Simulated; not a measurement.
# Ti_Al in AlP (F-43m), charge 0

One charge state (0) of a substitutional impurity in AlP (F-43m), run in a cell of 64 host atoms with 1 Al taken out and 1 Ti put in.

Main program and level: unnamed code; plane-wave PAW DFT, LDA; relaxation and single points of a defect supercell.

## (1) The structure

The cell holds 64 atoms: 31 Al, 32 P and 1 Ti. Its edges and angles: a = 10.868 Å, b = 10.868 Å, c = 10.868 Å, α = 90.0°, β = 90.0°, γ = 90.0°. It derives from AlP (space group F-43m). Nearest the centre at fractional (0.500, 0.500, 0.500): Ti57 at 0.00 Å, P8 at 2.35 Å, P46 at 2.35 Å, P31 at 2.35 Å, P53 at 2.35 Å, Al58 at 3.84 Å, Al60 at 3.84 Å, Al59 at 3.84 Å.

Screening for the image-charge correction: ε∞ = 8.31, ε0 = 10.54, computed on the host (DFPT, PBEsol, on the r2SCAN cell), and a cell off the functional's own equilibrium shifts the ionic part.

The cell's shortest repeat is 10.9 Å.

The total moment is held at 1 μB.

## (2) Geometry, LDA

Random displacements of about 0.05 Å break the site symmetry at the start, so that the relaxation can reach a distorted minimum if there is one. Forces are taken at the zone centre alone. The electron count is odd, so at least one spin is unpaired; this run locks the moment at 1 μB.

q0_M1.relax_smeared/input.yaml reads:

```yaml
crystal:
  lattice:
    - [10.86763577, 0.0, 0.0]
    - [0.0, 0.0, -10.86763577]
    - [0.0, 10.86763577, 0.0]
  atoms:
    - { symbol: Al, position: [0.0, 0.0, 0.0] }
    - { symbol: Al, position: [0.0, 0.25, 0.25] }
    - { symbol: Al, position: [0.25, 0.0, 0.25] }
    - { symbol: Al, position: [0.25, 0.25, 0.0] }
    - { symbol: P, position: [0.125, 0.125, 0.375] }
    - { symbol: P, position: [0.125, 0.375, 0.125] }
    - { symbol: P, position: [0.375, 0.125, 0.125] }
    - { symbol: P, position: [0.375, 0.375, 0.375] }
    - { symbol: Al, position: [0.0, 0.0, 0.5] }
    - { symbol: Al, position: [0.0, 0.25, 0.75] }
    - { symbol: Al, position: [0.25, 0.0, 0.75] }
    - { symbol: Al, position: [0.25, 0.25, 0.5] }
    - { symbol: P, position: [0.125, 0.125, 0.875] }
    - { symbol: P, position: [0.125, 0.375, 0.625] }
    - { symbol: P, position: [0.375, 0.125, 0.625] }
    - { symbol: P, position: [0.375, 0.375, 0.875] }
    - { symbol: Al, position: [0.0, 0.5, 0.0] }
    - { symbol: Al, position: [0.0, 0.75, 0.25] }
    - { symbol: Al, position: [0.25, 0.5, 0.25] }
    - { symbol: Al, position: [0.25, 0.75, 0.0] }
    - { symbol: P, position: [0.125, 0.625, 0.375] }
    - { symbol: P, position: [0.125, 0.875, 0.125] }
    - { symbol: P, position: [0.375, 0.625, 0.125] }
    - { symbol: P, position: [0.375, 0.875, 0.375] }
    - { symbol: Al, position: [0.0, 0.5, 0.5] }
    - { symbol: Al, position: [0.0, 0.75, 0.75] }
    - { symbol: Al, position: [0.25, 0.5, 0.75] }
    - { symbol: Al, position: [0.25, 0.75, 0.5] }
    - { symbol: P, position: [0.125, 0.625, 0.875] }
    - { symbol: P, position: [0.125, 0.875, 0.625] }
    - { symbol: P, position: [0.375, 0.625, 0.625] }
    - { symbol: P, position: [0.375, 0.875, 0.875] }
    - { symbol: Al, position: [0.5, 0.0, 0.0] }
    - { symbol: Al, position: [0.5, 0.25, 0.25] }
    - { symbol: Al, position: [0.75, 0.0, 0.25] }
    - { symbol: Al, position: [0.75, 0.25, 0.0] }
    - { symbol: P, position: [0.625, 0.125, 0.375] }
    - { symbol: P, position: [0.625, 0.375, 0.125] }
    - { symbol: P, position: [0.875, 0.125, 0.125] }
    - { symbol: P, position: [0.875, 0.375, 0.375] }
    - { symbol: Al, position: [0.5, 0.0, 0.5] }
    - { symbol: Al, position: [0.5, 0.25, 0.75] }
    - { symbol: Al, position: [0.75, 0.0, 0.75] }
    - { symbol: Al, position: [0.75, 0.25, 0.5] }
    - { symbol: P, position: [0.625, 0.125, 0.875] }
    - { symbol: P, position: [0.625, 0.375, 0.625] }
    - { symbol: P, position: [0.875, 0.125, 0.625] }
    - { symbol: P, position: [0.875, 0.375, 0.875] }
    - { symbol: Al, position: [0.5, 0.5, 0.0] }
    - { symbol: Al, position: [0.5, 0.75, 0.25] }
    - { symbol: Al, position: [0.75, 0.5, 0.25] }
    - { symbol: Al, position: [0.75, 0.75, 0.0] }
    - { symbol: P, position: [0.625, 0.625, 0.375] }
    - { symbol: P, position: [0.625, 0.875, 0.125] }
    - { symbol: P, position: [0.875, 0.625, 0.125] }
    - { symbol: P, position: [0.875, 0.875, 0.375] }
    - { symbol: Ti, position: [0.5, 0.5, 0.5], spin: 1.0 }
    - { symbol: Al, position: [0.5, 0.75, 0.75] }
    - { symbol: Al, position: [0.75, 0.5, 0.75] }
    - { symbol: Al, position: [0.75, 0.75, 0.5] }
    - { symbol: P, position: [0.625, 0.625, 0.875] }
    - { symbol: P, position: [0.625, 0.875, 0.625] }
    - { symbol: P, position: [0.875, 0.625, 0.625] }
    - { symbol: P, position: [0.875, 0.875, 0.875] }
  host:
    repeats: [2, 2, 2]
    atoms:
      - { symbol: Al, position: [0.0, 0.0, 0.0] }
      - { symbol: Al, position: [0.0, 0.5, 0.5] }
      # ... 6 more atoms of the perfect host
basis:
  ecutwfc: 420
  xc_grid: 2
hamiltonian:
  xc: lda
kpoints:
  mp_grid: { grid: [1, 1, 1] }
magnetization:
  spin_polarized: true
  initial_magnetization: 1
  spin_locking: { lock_magnetization: hard }
scf:
  occupations: { method: fermi_dirac, width: 0.01 }
  max_iter: 60
output:
  forces: true
  charged_corrections:
    epsilon: 8.31
    static_epsilon: 10.54
    defect_position: [0.5, 0.5, 0.5]
relax:
  f_tol: 0.01
  max_steps: 80
  random_displacement: { amplitude: 0.05, seed: 6472 }
checkpoint:
  write: "../q0_M1.relax_smeared.run"
  compress: false
  write_wavefunctions: true
  write_every: 100000
```

The run is started by

```
$ dft run input.yaml --threads 4 --pin off --max-ram 9420MiB --backend cpu --events-out ev --progress --plain --runs-dir out
```

Numbers of over 12 decimals in the logs are rounded to 6 here.

Output:

```text
[... repeated set-up lines and file paths are left out, and long positions are rounded to six places ...]
Engine: dft, aarch64-unknown-linux-gnu
Pseudopotentials: kind: paw
Pseudopotential: Al, paw, valence charge 3, recommended cutoff 420 eV (normal), Al.paw
Pseudopotential: P, paw, valence charge 5, recommended cutoff 420 eV (normal), P.paw
Pseudopotential: Ti, paw, valence charge 12, recommended cutoff 420 eV (normal), Ti.paw
Functional definition: SPW92
  exchange = slater_x
  correlation = pw_c
Crystal: 64 atoms, lattice volume = 1283.528 Å³
Basis set: ecut = 420 eV, 25173 PW (Γ), exchange–correlation on 150×150×150 points (8 copies of the dense FFT grid, shifted against one another)
Bands: 197, of which v1, the nominal top of the filled ones, is band 133 counted from 1 (132 counted from 0)
Symmetry: 1 space group operations
k-points: 1
Non-local potential: Al, projectors of the file, l = 0: 2, l = 1: 2, l = 2: 1
Non-local potential: P, projectors of the file, l = 0: 2, l = 1: 2, l = 2: 2
Non-local potential: Ti, projectors of the file, l = 0: 3, l = 1: 2, l = 2: 3, l = 3: 1
PAW form: soft (Blöchl's): semilocal exchange-correlation on the pseudo side does not see the compensation charge
PAW frozen core: Al, regenerated for the run's functional, and the local potential with it (the file was generated under x = pbe(κ = 0.804, μ = 0.219515), c = pbe(β = 0.066725))
PAW frozen core: P, regenerated for the run's functional, and the local potential with it (the file was generated under x = pbe(κ = 0.804, μ = 0.219515), c = pbe(β = 0.066725))
PAW frozen core: Ti, regenerated for the run's functional, and the local potential with it (the file was generated under x = pbe(κ = 0.804, μ = 0.219515), c = pbe(β = 0.066725))
PAW one-centre angular grid: Al, 110 points (default); XC on 64 Gauss nodes
PAW one-centre angular grid: P, 110 points (default); XC on 64 Gauss nodes
PAW one-centre angular grid: Ti, 590 points (default); XC on 64 Gauss nodes
Initial density: superposition of atomic densities (chi_scale 0.1, normalization cell)
Starting moments: Σ|m| = 1 μB on 1 of 64 sites
Initial wavefunctions: pseudopotential atomic-orbital guess
Functional: x = slater, c = lda
SCF iter   1: F=—  HF=-41629.659572 eV  |F-HF|=—  |Δ(HF+E_count)|=         —  Δρ=2.51e-2 (↑2.51e-2 ↓2.49e-2)  dr2=4.52e1  dr2_m=5.31e-2  M=1.000 μB ∫|m|=1.100 μB  β_m=0.30  ethr=3.10e-3  ⟨swp⟩=7.0  Hψ=1985  notcnv=0  defer=77
preconditioner: auto → Kerker (q_TF=auto, 2.097 Å⁻¹)  [metal: Δε(μ)=0.004 eV  Ē_g=8.703 eV  σ=0.010 eV  W_gap=0.11  n_scr=202 (ndim 8)  ℏωp=16.6 eV  f_vac=0.000  D(μ)=49.38/eV (n_scr^D=388)]
spin=Collinear: Kerker preconditioning applied to the charge; magnetization (m = ρ↑ − ρ↓) channel mixes plain (no charge-response kernel on spin).
SCF iter   2: F=—  HF=-41621.493980 eV  |F-HF|=—  |Δ(HF+E_count)|=    8.17e0  Δρ=1.83e-2 (↑1.82e-2 ↓1.83e-2)  dr2=2.36e1  dr2_m=2.37e-2  M=1.000 μB ∫|m|=1.111 μB  β_m=0.65  ethr=3.10e-3  ⟨swp⟩=3.0  Hψ=724  notcnv=0  defer=114
SCF iter   3: F=—  HF=-41613.710907 eV  |F-HF|=—  |Δ(HF+E_count)|=    7.78e0  Δρ=3.05e-3 (↑3.05e-3 ↓2.89e-3)  dr2=6.39e-1  dr2_m=3.14e-3  M=1.000 μB ∫|m|=1.140 μB  β_m=0.74  ethr=3.10e-3  ⟨swp⟩=3.5  Hψ=680  notcnv=0  defer=114
SCF iter   4: F=—  HF=-41613.581873 eV  |F-HF|=—  |Δ(HF+E_count)|=   1.29e-1  Δρ=9.21e-4 (↑8.84e-4 ↓9.21e-4)  dr2=7.44e-2  dr2_m=7.57e-4  M=1.000 μB ∫|m|=1.133 μB  β_m=0.83  ethr=2.41e-4  ⟨swp⟩=3.0  Hψ=737  notcnv=0  defer=114
SCF iter   5: F=—  HF=-41613.598386 eV  |F-HF|=—  |Δ(HF+E_count)|=         —  Δρ=2.40e-3 (↑2.40e-3 ↓5.06e-4)  dr2=1.08e-1  dr2_m=2.22e-2  M=1.000 μB ∫|m|=1.073 μB  β_m=0.83  ethr=2.81e-5  ⟨swp⟩=3.5  Hψ=598  notcnv=0  defer=114
SCF iter   6: F=—  HF=-41613.601296 eV  |F-HF|=—  |Δ(HF+E_count)|=   2.91e-3  Δρ=4.24e-4 (↑4.24e-4 ↓2.25e-4)  dr2=4.38e-3  dr2_m=3.93e-4  M=1.000 μB ∫|m|=1.083 μB  β_m=0.81  ethr=2.81e-5  ⟨swp⟩=4.0  Hψ=698  notcnv=0  defer=114
SCF iter   7: F=—  HF=-41613.603387 eV  |F-HF|=—  |Δ(HF+E_count)|=   2.09e-3  Δρ=3.59e-4 (↑3.59e-4 ↓8.75e-5)  dr2=2.55e-3  dr2_m=4.47e-4  M=1.000 μB ∫|m|=1.087 μB  β_m=0.91  ethr=1.65e-6  ⟨swp⟩=3.0  Hψ=707  notcnv=0  defer=114
SCF iter   8: F=—  HF=-41613.604103 eV  |F-HF|=—  |Δ(HF+E_count)|=   7.17e-4  Δρ=4.59e-5 (↑4.59e-5 ↓2.57e-5)  dr2=1.39e-4  dr2_m=3.52e-6  M=1.000 μB ∫|m|=1.086 μB  β_m=0.95  ethr=9.62e-7  ⟨swp⟩=3.0  Hψ=684  notcnv=0  defer=114
SCF iter   9: F=—  HF=-41613.604094 eV  |F-HF|=—  |Δ(HF+E_count)|=   9.68e-6  Δρ=1.13e-5 (↑1.13e-5 ↓1.01e-5)  dr2=2.13e-5  dr2_m=5.90e-7  M=1.000 μB ∫|m|=1.086 μB  β_m=0.98  ethr=5.24e-8  ⟨swp⟩=2.5  Hψ=661  notcnv=0  defer=114
SCF iter  10: F=—  HF=-41613.604091 eV  |F-HF|=—  |Δ(HF+E_count)|=   3.25e-6  Δρ=9.37e-6 (↑9.37e-6 ↓3.53e-6)  dr2=8.81e-6  dr2_m=2.91e-7  M=1.000 μB ∫|m|=1.086 μB  β_m=0.99  ethr=8.03e-9  ⟨swp⟩=2.5  Hψ=662  notcnv=0  defer=114
SCF iter  11: F=—  HF=-41613.604089 eV  |F-HF|=—  |Δ(HF+E_count)|=   1.12e-6  Δρ=3.85e-6 (↑3.85e-6 ↓1.65e-6)  dr2=9.11e-7  dr2_m=3.01e-8  M=1.000 μB ∫|m|=1.086 μB  β_m=0.99  ethr=3.32e-9  ⟨swp⟩=2.0  Hψ=397  notcnv=0  defer=114
SCF iter  12: F=—  HF=-41613.604089 eV  |F-HF|=—  |Δ(HF+E_count)|=   1.00e-7  Δρ=4.53e-6 (↑4.53e-6 ↓9.84e-7)  dr2=4.46e-7  dr2_m=6.74e-8  M=1.000 μB ∫|m|=1.086 μB  β_m=1.00  ethr=3.44e-10  ⟨swp⟩=2.5  Hψ=664  notcnv=0  defer=114
SCF iter  13: F=—  HF=-41613.604089 eV  |F-HF|=—  |Δ(HF+E_count)|=   1.20e-8  Δρ=4.26e-7 (↑4.26e-7 ↓3.34e-7)  dr2=1.70e-8  dr2_m=5.82e-10  M=1.000 μB ∫|m|=1.086 μB  β_m=1.00  ethr=1.68e-10  ⟨swp⟩=2.0  Hψ=660  notcnv=0  defer=114
SCF iter  14: F=-41613.604089 eV  HF=-41613.604089 eV  |F-HF|=1.17e-7  |Δ(HF+E_count)|=  1.75e-10  Δρ=1.78e-6 (↑1.78e-6 ↓1.68e-7)  dr2=1.28e-7  dr2_m=8.22e-9  M=1.000 μB ∫|m|=1.086 μB  ethr=6.40e-12  ⟨swp⟩=1.0  Hψ=1061  notcnv=0
SCF 1 converged in 14 iterations: F = -41613.604089 eV  dr2 = 1.28e-7
  greatest PAW one-centre occupation: 0.999 electrons in one spin orbital (limit 2), on the Ti atom at site 56 (counted from 0), in its partial waves of l = 0
relax step   1: F+E_penalty+E_count = -41613.60408920 eV  Δ(F+E_penalty+E_count) = +0.000e0 eV  max|allowed force component| = 1.033e0 eV/Å  Δτ_max = 0.0000 Å  (14 SCF iters, dr2 threshold 2.50e-6 eV, accepted)
[... the SCF cycles and remarks between the steps are left out from here to the last step ...]
relax step   2: F+E_penalty+E_count = -41614.36097828 eV  Δ(F+E_penalty+E_count) = -7.569e-1 eV  max|allowed force component| = 3.563e-1 eV/Å  Δτ_max = 0.0607 Å  (10 SCF iters, dr2 threshold 6.67e-5 eV, accepted)
relax step   3: F+E_penalty+E_count = -41614.46899428 eV  Δ(F+E_penalty+E_count) = -1.080e-1 eV  max|allowed force component| = 2.196e-2 eV/Å  Δτ_max = 0.0292 Å  (11 SCF iters, dr2 threshold 7.93e-6 eV, accepted)
SCF iter   1: F=—  HF=-41614.471088 eV  |F-HF|=—  |Δ(HF+E_count)|=         —  Δρ=4.50e-4 (↑4.50e-4 ↓3.75e-4)  dr2=4.11e-3  dr2_m=9.79e-4  M=1.000 μB ∫|m|=1.105 μB  β_m=0.65  ethr=2.57e-5  ⟨swp⟩=6.5  Hψ=1127  notcnv=0  defer=114
SCF iter   2: F=—  HF=-41614.470135 eV  |F-HF|=—  |Δ(HF+E_count)|=   9.52e-4  Δρ=1.77e-4 (↑1.77e-4 ↓1.59e-4)  dr2=6.50e-4  dr2_m=1.47e-4  M=1.000 μB ∫|m|=1.104 μB  β_m=0.65  ethr=1.55e-6  ⟨swp⟩=2.0  Hψ=670  notcnv=0  defer=114
SCF iter   3: F=—  HF=-41614.470125 eV  |F-HF|=—  |Δ(HF+E_count)|=   9.82e-6  Δρ=3.71e-5 (↑3.71e-5 ↓2.13e-5)  dr2=2.89e-5  dr2_m=3.53e-6  M=1.000 μB ∫|m|=1.104 μB  β_m=0.77  ethr=2.45e-7  ⟨swp⟩=2.0  Hψ=657  notcnv=0  defer=114
SCF iter   4: F=—  HF=-41614.470128 eV  |F-HF|=—  |Δ(HF+E_count)|=   2.80e-6  Δρ=1.65e-5 (↑1.65e-5 ↓6.30e-6)  dr2=3.55e-6  dr2_m=8.89e-7  M=1.000 μB ∫|m|=1.104 μB  β_m=0.88  ethr=1.09e-8  ⟨swp⟩=2.0  Hψ=660  notcnv=0  defer=114
SCF iter   5: F=—  HF=-41614.470129 eV  |F-HF|=—  |Δ(HF+E_count)|=   1.33e-6  Δρ=8.00e-6 (↑8.00e-6 ↓1.99e-6)  dr2=6.96e-7  dr2_m=2.14e-7  M=1.000 μB ∫|m|=1.104 μB  β_m=0.94  ethr=1.34e-9  ⟨swp⟩=2.0  Hψ=663  notcnv=0  defer=114
SCF iter   6: F=—  HF=-41614.470130 eV  |F-HF|=—  |Δ(HF+E_count)|=   2.39e-7  Δρ=3.11e-6 (↑3.11e-6 ↓8.49e-7)  dr2=1.40e-7  dr2_m=3.06e-8  M=1.000 μB ∫|m|=1.104 μB  β_m=0.97  ethr=2.63e-10  ⟨swp⟩=2.5  Hψ=662  notcnv=0  defer=114
SCF iter   7: F=—  HF=-41614.470130 eV  |F-HF|=—  |Δ(HF+E_count)|=   2.59e-8  Δρ=7.75e-7 (↑7.75e-7 ↓4.18e-7)  dr2=2.47e-8  dr2_m=1.63e-9  M=1.000 μB ∫|m|=1.104 μB  β_m=0.95  ethr=5.28e-11  ⟨swp⟩=2.5  Hψ=698  notcnv=0  defer=114
SCF iter   8: F=—  HF=-41614.470130 eV  |F-HF|=—  |Δ(HF+E_count)|=   1.72e-9  Δρ=1.83e-6 (↑1.83e-6 ↓1.77e-7)  dr2=1.39e-7  dr2_m=8.56e-9  M=1.000 μB ∫|m|=1.104 μB  β_m=0.97  ethr=9.30e-12  ⟨swp⟩=2.5  Hψ=667  notcnv=0  defer=114
SCF iter   9: F=-41614.470130 eV  HF=-41614.470130 eV  |F-HF|=2.08e-8  |Δ(HF+E_count)|=   3.27e-9  Δρ=7.23e-7 (↑7.23e-7 ↓8.09e-8)  dr2=2.25e-8  dr2_m=1.30e-9  M=1.000 μB ∫|m|=1.104 μB  ethr=9.30e-12  ⟨swp⟩=2.0  Hψ=916  notcnv=0
SCF 4 converged in 9 iterations: F = -41614.470130 eV  dr2 = 2.25e-8
relax step   4: F+E_penalty+E_count = -41614.47012969 eV  Δ(F+E_penalty+E_count) = -1.135e-3 eV  max|allowed force component| = 8.143e-3 eV/Å  Δτ_max = 0.0260 Å  (9 SCF iters, accepted)
NSCF: frozen V_eff on 1 k-points
the band table was solved once a step of the walk had ended and its energy, with any forces and stress, was formed, with the checks that follow a solve (2434 applications of the Hamiltonian). They found nothing against the state; [...]
SCF converged after 9 iterations
Stability checked in part: among states of this total moment the steps that led to this state did not find it unstable. No probe was made; neither looks for a lower state of another moment (fixed_total_moment; see scf.lower_state_search)
Magnetization: 1.0000 μB (133.0000 up, 132.0000 down)
Absolute magnetization: 1.1061 μB (∫|ρ↑−ρ↓|, with the PAW one-centre terms)
Spin contamination: 0.0081 ħ² per cell (⟨S²⟩ above its minimum at these occupations)
Per-site moments (μB) at R_I (Å): [(0.000189305, 0.969873), (0.000570096, 0.970220), (0.000573875, 0.970058), [... 61 left out ...]
Free energy (F): -41614.470130 eV
Harris-Foulkes:  -41614.470130 eV  (|F-HF|=2.08e-8)
Internal energy: -41614.453211 eV  (E = F + TS)
E sigma→0 (E₀):  -41614.461670 eV
Entropy (-TS):   -0.016919 eV (-0.264 meV/atom)
Fermi energy:    6.427271 (↑ 6.427271, ↓ 5.769813) eV
--- Per-component energies (eV) ---
  E_band       = -87.871539
  E_kinetic    = 3289.061748
  E_local      = -4413.333956  (includes V_loc(G=0)·N_el)
  E_nonlocal   = 1496.984283
  E_hartree    = 1552.811973
  E_xc         = -3289.647260
  E_vxc        = -2997.694136  (∫ρ·V_xc dr)
  E_paw        = -32031.735587  (= ΣΔE_a)
  E_vpaw       = -568.505528  (= ΣTr[D̂ρ^β])
  E_aug_tail   = 0.000089  (compensation charges beyond the density's cutoff)
  E_ewald      = -8224.402911
  E_core_change = 5.808410  (= ΣΔE_core)
  E_smearing   = -0.016919  (= −TS)
  E_closure    = 0.000000  (closes the sum)
  Σ components = -41614.470130   (vs F -41614.470130, Δ=0.00e0)
--- Forces (eV/Å), atoms counted from 1 ---
  atom   1  Al    -0.00142139    -0.00302147     0.00144956
  atom   2  Al     0.00174428    -0.00275558    -0.00334820
  [... 5 atoms left out ...]
  atom   8  P      0.00211201    -0.00351204     0.00220689
  [... 3 atoms left out ...]
  atom  12  Al     0.00045109    -0.00182516    -0.00350130
  [... 6 atoms left out ...]
  atom  19  Al     0.00176544     0.00263255     0.00324534
  [... 7 atoms left out ...]
  atom  27  Al     0.00554136    -0.00537646    -0.00017922
  [... 3 atoms left out ...]
  atom  31  P     -0.00435166     0.00082990    -0.00140834
  [... 10 atoms left out ...]
  atom  42  Al     0.00212917    -0.00606897    -0.00427998
  [... 1 atom left out ...]
  atom  44  Al     0.00100647    -0.00254525    -0.00442300
  [... 1 atom left out ...]
  atom  46  P      0.00147906     0.00330398     0.00055658
  [... 6 atoms left out ...]
  atom  53  P      0.00354285    -0.00097856    -0.00078104
  [... 3 atoms left out ...]
  atom  57  Ti     0.00121277    -0.00148889     0.00037653
  [... 7 atoms left out ...]
  max |Σ_I F_I| component: 3.43e-6 eV/Å
--- Band table (eV) ---
  k-point 0 ↑: bands = ["-50.5782", "-27.1946", "-27.1941", "-27.1927", [... 189 left out ...] "11.0524", "11.0786", "11.0902", "11.0909"]
  k-point 0 ↓: bands = ["-50.0068", "-26.6341", "-26.6323", "-26.6270", [... 189 left out ...] "11.0560", "11.0839", "11.0943", "11.0950"]
--- Relaxed structure (4 steps of the walk, 4 accepted, 0 SCFs on fresh bases) ---
  F+E_penalty+E_count = -41614.47012969 eV   max|allowed force component| = 8.143e-3 eV/Å
  atoms:
    - { symbol: Al, position: [0.000263, 0.000454, -0.000108] }
    - { symbol: Al, position: [6.983305502104914e-5, 0.250364, 0.249806] }
    [... 5 atoms left out ...]
    - { symbol: P, position: [0.373380, 0.373592, 0.373088] }
    [... 3 atoms left out ...]
    - { symbol: Al, position: [0.249225, 0.249233, 0.500348] }
    [... 6 atoms left out ...]
    - { symbol: Al, position: [0.249273, 0.500986, 0.248784] }
    [... 7 atoms left out ...]
    - { symbol: Al, position: [0.249282, 0.499781, 0.750737] }
    [... 3 atoms left out ...]
    - { symbol: P, position: [0.373702, 0.626953, 0.626457] }
    [... 10 atoms left out ...]
    - { symbol: Al, position: [0.499543, 0.249373, 0.750842] }
    [... 1 atom left out ...]
    - { symbol: Al, position: [0.751077, 0.249485, 0.499285] }
    [... 1 atom left out ...]
    - { symbol: P, position: [0.626747, 0.373711, 0.626515] }
    [... 6 atoms left out ...]
    - { symbol: P, position: [0.626730, 0.627022, 0.373164] }
    [... 3 atoms left out ...]
    - { symbol: Ti, position: [0.500126, 0.500189, 0.499658] }
    [... 7 atoms left out ...]
```

Run time: 84 s. Hardware: 4 threads of Arm Neoverse V1, shared host; peak memory 1.7 GiB.

The steps of the relaxation:

| step | energy less that of the first step (eV) | largest force component (eV/Å) |
| --- | --- | --- |
| 1 | 0.0000 | 1.0334 |
| 2 | -0.7569 | 0.3563 |
| 3 | -0.8649 | 0.0220 |
| 4 | -0.8660 | 0.0081 |

The atoms that moved most (Å, from the sites as typed, ahead of the random displacement, the mean shift of all atoms taken out):

| atom | dx | dy | dz | length |
| --- | --- | --- | --- | --- |
| P8 | -0.020 | -0.018 | 0.019 | 0.033 |
| P46 | 0.017 | 0.019 | 0.018 | 0.031 |
| P31 | -0.016 | 0.018 | -0.017 | 0.030 |
| P53 | 0.016 | -0.017 | -0.018 | 0.030 |
| Al12 | -0.011 | 0.006 | 0.012 | 0.017 |
| Al42 | -0.007 | 0.012 | 0.011 | 0.017 |
| Al58 | 0.006 | 0.010 | -0.011 | 0.016 |
| Al19 | -0.010 | -0.011 | -0.007 | 0.016 |

The largest force component ends at 0.0081 eV/Å, within the tolerance of 0.01 eV/Å. The energy fell by 0.87 eV, counted from the randomly displaced start.

Neighbours of Ti57 at the end:

| atom | distance (Å) |
| --- | --- |
| P8 | 2.384 |
| P53 | 2.384 |
| P46 | 2.384 |
| P31 | 2.384 |
| Al34 | 3.855 |
| Al44 | 3.855 |
| Al19 | 3.856 |
| Al51 | 3.856 |
| Al28 | 3.856 |
| Al12 | 3.857 |
| Al27 | 3.857 |
| Al42 | 3.858 |
| Al50 | 3.858 |
| Al60 | 3.858 |
| Al59 | 3.858 |
| Al58 | 3.860 |

(Continued in part 2 of 2.)

[Logs are printed without paths, hosts, clocks, repeated set-up lines and the standing remarks that a program may print on its own settings, such as how far it seeks lower states.]

[Hosts, paths, dates, database ids (printed as entryN), source tags and the programs' standing remarks are cut or masked in the printed files.]

[A defect's name tells the site on which it was built; relaxed atoms can leave that site.]

[For some hosts the program warned that the k-mesh of the response run may be too coarse for force constants and the static dielectric constant; such warnings are not shown here.]
